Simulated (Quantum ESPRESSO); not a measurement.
# Core-hole calculation of the Te K edge in InTe (Pm-3m), part 2 of 2

Aim: the near-edge shape at the Te K edge of InTe (Pm-3m), and what the core hole does to it.

Quantum ESPRESSO 7.5; X-ray absorption near-edge structure, plane-wave PAW LDA, one-electron final states by a Lanczos continued fraction.

So far. Step 11 (Spectrum with HCH, Te atom 1): Against the first run the r.m.s. difference is 3 %. The highest intensity below 24 eV stays at 23.9 eV. Step 14 (Spectrum with XCH, Te atom 1): The scaled spectrum changes by 1 % r.m.s. The highest intensity below 24 eV stays at 23.9 eV.

## (16) Supercell with XCH, Te atom 1

A test of how far the result depends on this setting.

Changed against the first core-hole run: k-point spacing of the field to 0.6.

File scf.in:

```
&control
   calculation='scf', prefix='x', pseudo_dir='../pp', outdir='tmp', tprnfor=.true.
/
&system
   ibrav=0, nat=8, ntyp=3, nbnd=48
   ecutwfc=41, ecutrho=240
   occupations='smearing', smearing='mv', degauss=0.015
/
&electrons
   conv_thr=8.0e-08, electron_maxstep=120
   mixing_beta=0.5
/
ATOMIC_SPECIES
Te0 1.0 Te.lda-n-kjpaw-1sch.UPF
Te 1.0 Te.lda-n-kjpaw.UPF
In 1.0 In.lda-dn-kjpaw.UPF
CELL_PARAMETERS angstrom
  3.61000000 3.61000000 3.61000000
  -3.61000000 3.61000000 -3.61000000
  -3.61000000 -3.61000000 3.61000000
ATOMIC_POSITIONS crystal
Te0  0.50000000 0.00000000 0.00000000
Te   0.50000000 0.50000000 0.50000000
Te   0.00000000 0.00000000 0.50000000
Te   0.00000000 0.50000000 0.00000000
In   0.00000000 0.00000000 0.00000000
In   0.00000000 0.50000000 0.50000000
In   0.50000000 0.00000000 0.50000000
In   0.50000000 0.50000000 0.00000000
K_POINTS automatic
3 3 3 0 0 0
```

The run is started by

```bash
$ OMP_NUM_THREADS=1 mpirun --oversubscribe --bind-to none -np 4 pw.x -nk 4 -in scf.in > scf.out
```

Run time: 11 s. Hardware: 4 MPI ranks of Arm Neoverse V2, shared host; peak memory 0.16 GiB.

Energy with the hole: -1346670.127 eV, cores included.

## (17) Spectrum with XCH, Te atom 1

Changed against the first core-hole run: k-point spacing of the field to 0.6.

File xspectra.in:

```
&input_xspectra
   calculation='xanes_dipole', edge='K'
   prefix='x', outdir='tmp', xiabs=1, xe0=11.2916
   xonly_plot=.false., x_save_file='xanes.sav'
   xniter=3000, xcheck_conv=20, xerror=0.005
   xcoordcrys=.false., xepsilon(1)=1, xepsilon(2)=0, xepsilon(3)=0
/
&plot
   xnepoint=501, xemin=-10, xemax=70, terminator=.true., cut_occ_states=.true.
   xgamma=0.4
/
&pseudos
   filecore='../Te.wfc'
/
&cut_occ
   cut_desmooth=0.1, cut_stepl=0.05, cut_stepu=0.05, cut_ierror=1e-5
/
5 5 5 0 0 0
```

The run is started by

```bash
$ OMP_NUM_THREADS=1 mpirun --oversubscribe --bind-to none -np 4 xspectra.x -nk 4 -in xspectra.in > xspectra.out
```

Run time: 86 s. Hardware: 4 MPI ranks; peak memory 0.13 GiB; 5.7 min of CPU time.

| E (eV) | first run | this run |
| --- | --- | --- |
| -2.0 | 0.48 | 0.48 |
| -1.0 | 0.56 | 0.56 |
| 0.0 | 0.65 | 0.65 |
| 1.0 | 0.74 | 0.74 |
| 2.0 | 0.82 | 0.82 |
| 3.0 | 0.89 | 0.89 |
| 4.0 | 0.94 | 0.94 |
| 5.0 | 0.98 | 0.97 |
| 6.0 | 0.99 | 0.98 |
| 7.0 | 1.00 | 0.99 |
| 8.0 | 1.00 | 0.99 |
| 9.0 | 1.00 | 1.00 |
| 10.0 | 1.01 | 1.01 |
| 11.0 | 1.03 | 1.03 |
| 12.0 | 1.04 | 1.05 |
| 13.0 | 1.06 | 1.06 |
| 14.0 | 1.07 | 1.07 |
| 15.0 | 1.08 | 1.08 |
| 16.0 | 1.09 | 1.10 |
| 17.0 | 1.10 | 1.11 |
| 18.0 | 1.11 | 1.12 |
| 19.0 | 1.13 | 1.14 |
| 20.0 | 1.15 | 1.16 |
| 21.0 | 1.17 | 1.18 |
| 22.0 | 1.18 | 1.19 |
| 23.0 | 1.20 | 1.21 |
| 24.0 | 1.21 | 1.22 |
| 25.0 | 1.22 | 1.23 |
| 26.0 | 1.23 | 1.23 |
| 27.0 | 1.22 | 1.22 |
| 28.0 | 1.21 | 1.20 |
| 29.0 | 1.19 | 1.18 |
| 30.0 | 1.17 | 1.16 |
| 31.0 | 1.14 | 1.14 |
| 32.0 | 1.13 | 1.12 |

The scaled spectrum changes by 1 % r.m.s. The highest intensity below 24 eV stays at 23.9 eV.

The photon energy of the zero moves by +0.28 eV.

## (18) With and without the hole

Both curves are counted from their own zero, so only the shift of weight within the empty states shows.

| E (eV) | no hole | XCH |
| --- | --- | --- |
| -2.0 | 0.54 | 0.48 |
| -1.0 | 0.62 | 0.56 |
| 0.0 | 0.71 | 0.65 |
| 1.0 | 0.79 | 0.74 |
| 2.0 | 0.87 | 0.82 |
| 3.0 | 0.92 | 0.89 |
| 4.0 | 0.97 | 0.94 |
| 5.0 | 1.00 | 0.98 |
| 6.0 | 1.01 | 0.99 |
| 7.0 | 1.01 | 1.00 |
| 8.0 | 1.00 | 1.00 |
| 9.0 | 1.00 | 1.00 |
| 10.0 | 1.00 | 1.01 |
| 11.0 | 1.01 | 1.03 |
| 12.0 | 1.02 | 1.04 |
| 13.0 | 1.03 | 1.06 |
| 14.0 | 1.05 | 1.07 |
| 15.0 | 1.06 | 1.08 |
| 16.0 | 1.06 | 1.09 |
| 17.0 | 1.08 | 1.10 |
| 18.0 | 1.09 | 1.11 |
| 19.0 | 1.11 | 1.13 |
| 20.0 | 1.12 | 1.15 |
| 21.0 | 1.14 | 1.17 |
| 22.0 | 1.17 | 1.18 |
| 23.0 | 1.19 | 1.20 |
| 24.0 | 1.21 | 1.21 |
| 25.0 | 1.23 | 1.22 |
| 26.0 | 1.24 | 1.23 |
| 27.0 | 1.24 | 1.22 |
| 28.0 | 1.24 | 1.21 |
| 29.0 | 1.22 | 1.19 |
| 30.0 | 1.20 | 1.17 |
| 31.0 | 1.18 | 1.14 |
| 32.0 | 1.16 | 1.13 |

With each curve scaled to its own mean, the area from −2 to 6 eV with the hole is 6.3 against 6.7, and the centre of weight from −1 to 20 eV moves by +0.2 eV (first and strongest maxima below 20 eV: no clear maximum without the hole, no clear maximum with it), a small effect on these measures.

## (19) Runs not followed above

These runs aren't followed: redraws of a spectrum that repeat one shown, runs with a planted fault or a state judged unsound, or a program's part that gave no sound spectrum.

| program | step | status | elapsed |
| --- | --- | --- | --- |
| Quantum ESPRESSO | no core hole, redrawn | converged | 3.8 s |
| Quantum ESPRESSO | spectrum with XCH, redrawn | converged | 2 s |

## (20) What came out

```json
{
 "absorber and edge": "Te K, atom 1 of the ground-state input (counted from 1)",
 "surroundings": "8 In at 3.13 Å (cubic, site symmetry m-3m)",
 "highest intensity below 24 eV": "23.9 eV above the zero, height 1.21"
}
```

In words: The Te K edge of atom 1, with 8 In at 3.13 Å (cubic, site symmetry m-3m), has its main maxima at 26.0 eV (1.23) above the zero (Lorentzian half width 4.95 eV (not a setting of the program: the run's 0.4 eV curve was folded afterwards with a further Lorentzian)). With each curve scaled to its own mean, the area from −2 to 6 eV with the hole is 6.3 against 6.7, and the centre of weight from −1 to 20 eV moves by +0.2 eV (first and strongest maxima below 20 eV: no clear maximum without the hole, no clear maximum with it), a small effect on these measures. Changing the core hole from full to half alters the shape by 3 % r.m.s., so the result is insensitive to this choice. Changing the supercell atoms from 8 to 4 alters the shape by 1 % r.m.s., so this setting is converged. Changing the k-point spacing of the field to 0.6 alters the shape by 1 % r.m.s., so this setting is converged. The primitive cell holds an odd number of electrons, so a spin-paired run has to come out metallic; that is right for a metal, but some such compounds are magnetic or distorted insulators. The holes are only 6.3 Å apart, so the shape is probably not converged with cell size; no larger cell was run here. Lifetime broadening is put in by hand, and intensities beyond about 20 eV depend on it and on the partial waves. The structure is a published determination, not relaxed.

[Logs are printed without paths, hosts, clocks, repeated set-up lines and the standing remarks that a program may print on its own settings, such as how far it seeks lower states.]

[Hosts, paths, dates, database ids (printed as entryN), source tags and the programs' standing remarks are cut or masked in the printed files.]

[Lists of maxima count a maximum above −3 eV only where it reaches 4 % of the highest in the window and stands out from its surroundings by 2 % of it (1.5 % where it reaches 55 %); shoulders and weaker maxima are passed over, and of the rest the first, up to two pre-edge ones and the few strongest are named.]
